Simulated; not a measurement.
# SiC (Moissanite 3C, F-43m): optical mode 2 T2, doublet against strain, fitted and tested on a withheld row

System: SiC (Moissanite 3C, F-43m), 1 C and 1 Si in the cell. From the study “SiC (Moissanite 3C, F-43m): modes against biaxial strain in the (001) plane”.

Method: DFT LDA, scalar-relativistic, plane waves, PAW; PAW set soft_1. Settings shared by all rows: cutoff 420 eV. These are harmonic frequencies at zero temperature: anharmonic shifts, linewidths and thermal expansion are left out. The PAW files were made for PBE; the program adapts parts of them to the functional of the run, but their partial waves stay those of PBE, an approximation that was not tested in this session. Only the zone centre was solved, so an instability at another wavevector cannot show here.

Without the LO-TO term; optical modes are counted from below at rest and tracked from member to member by their patterns, and modes that stay within 0.3 cm⁻¹ of each other stand once; labels, where given, are those at rest; the edges not held and the atoms are relaxed in each cell.

Computed values, one withheld:

| strain (%) | optical mode 2 T2, doublet (cm⁻¹) |
| --- | --- |
| -4 | 836.27 |
| -3 | 827.38 |
| -2 | ? |
| -1 | 808.14 |
| 0 | 797.81 |
| 1 | 787.03 |
| 2 | 775.80 |
| 3 | 764.10 |
| 4 | 751.94 |

**Question.** Choose a law, fit it, and give the withheld optical mode 2 T2, doublet (strain = -2 %).

**Law.** A mode that keeps its pattern shifts smoothly with strain, linearly at first; a cubic holds the slope and its change. In symbols, ω = c0 + c1 x + c2 x² + c3 x³, x in %, with optical mode 2 T2, doublet in cm⁻¹.

**Fit.** Least squares on 8 rows gives c0 = 797.819, c1 = -10.5522, c2 = -0.23179 and c3 = 6.7805e-4.

| strain (%) | computed | fit | computed − fit |
| --- | --- | --- | --- |
| -4 | 836.27 | 836.276 | -0.006 |
| -3 | 827.38 | 827.371 | 0.009 |
| -1 | 808.14 | 808.139 | 0.001 |
| 0 | 797.81 | 797.819 | -0.009 |
| 1 | 787.03 | 787.036 | -0.006 |
| 2 | 775.80 | 775.793 | 0.007 |
| 3 | 764.10 | 764.095 | 0.005 |
| 4 | 751.94 | 751.945 | -0.005 |

At zero strain the mode shifts by -10.6 cm⁻¹, or -1.32 %, for each percent of strain.

**Prediction.** At strain = -2 % the law predicts 817.991 cm⁻¹. The computed value is 818.00 cm⁻¹, 0.009 above the prediction (under 0.1 % of it). The row lies between fitted rows, so this is an interpolation. The miss is 1.4 times the rms residual of the fit, 0.006.

Measured cost of this study's runs, whether or not they are used above (LDA, SiC, 2 atoms, cutoff 420 eV), all on 4 threads of Arm Neoverse V2, shared host:

| run | k-mesh | runs | wall time |
| --- | --- | --- | --- |
| cell relaxation | 10×10×10 | 1 | 1.6 s |
| cell relaxation | 12×12×12 | 9 | 1.6 to 4.6 s each |
| DFPT phonons | 12×12×12 | 9 | 8.2 to 27 s each |

[Hosts, paths, dates, database ids (printed as entryN), source tags and the programs' standing remarks are cut or masked in the printed files.]
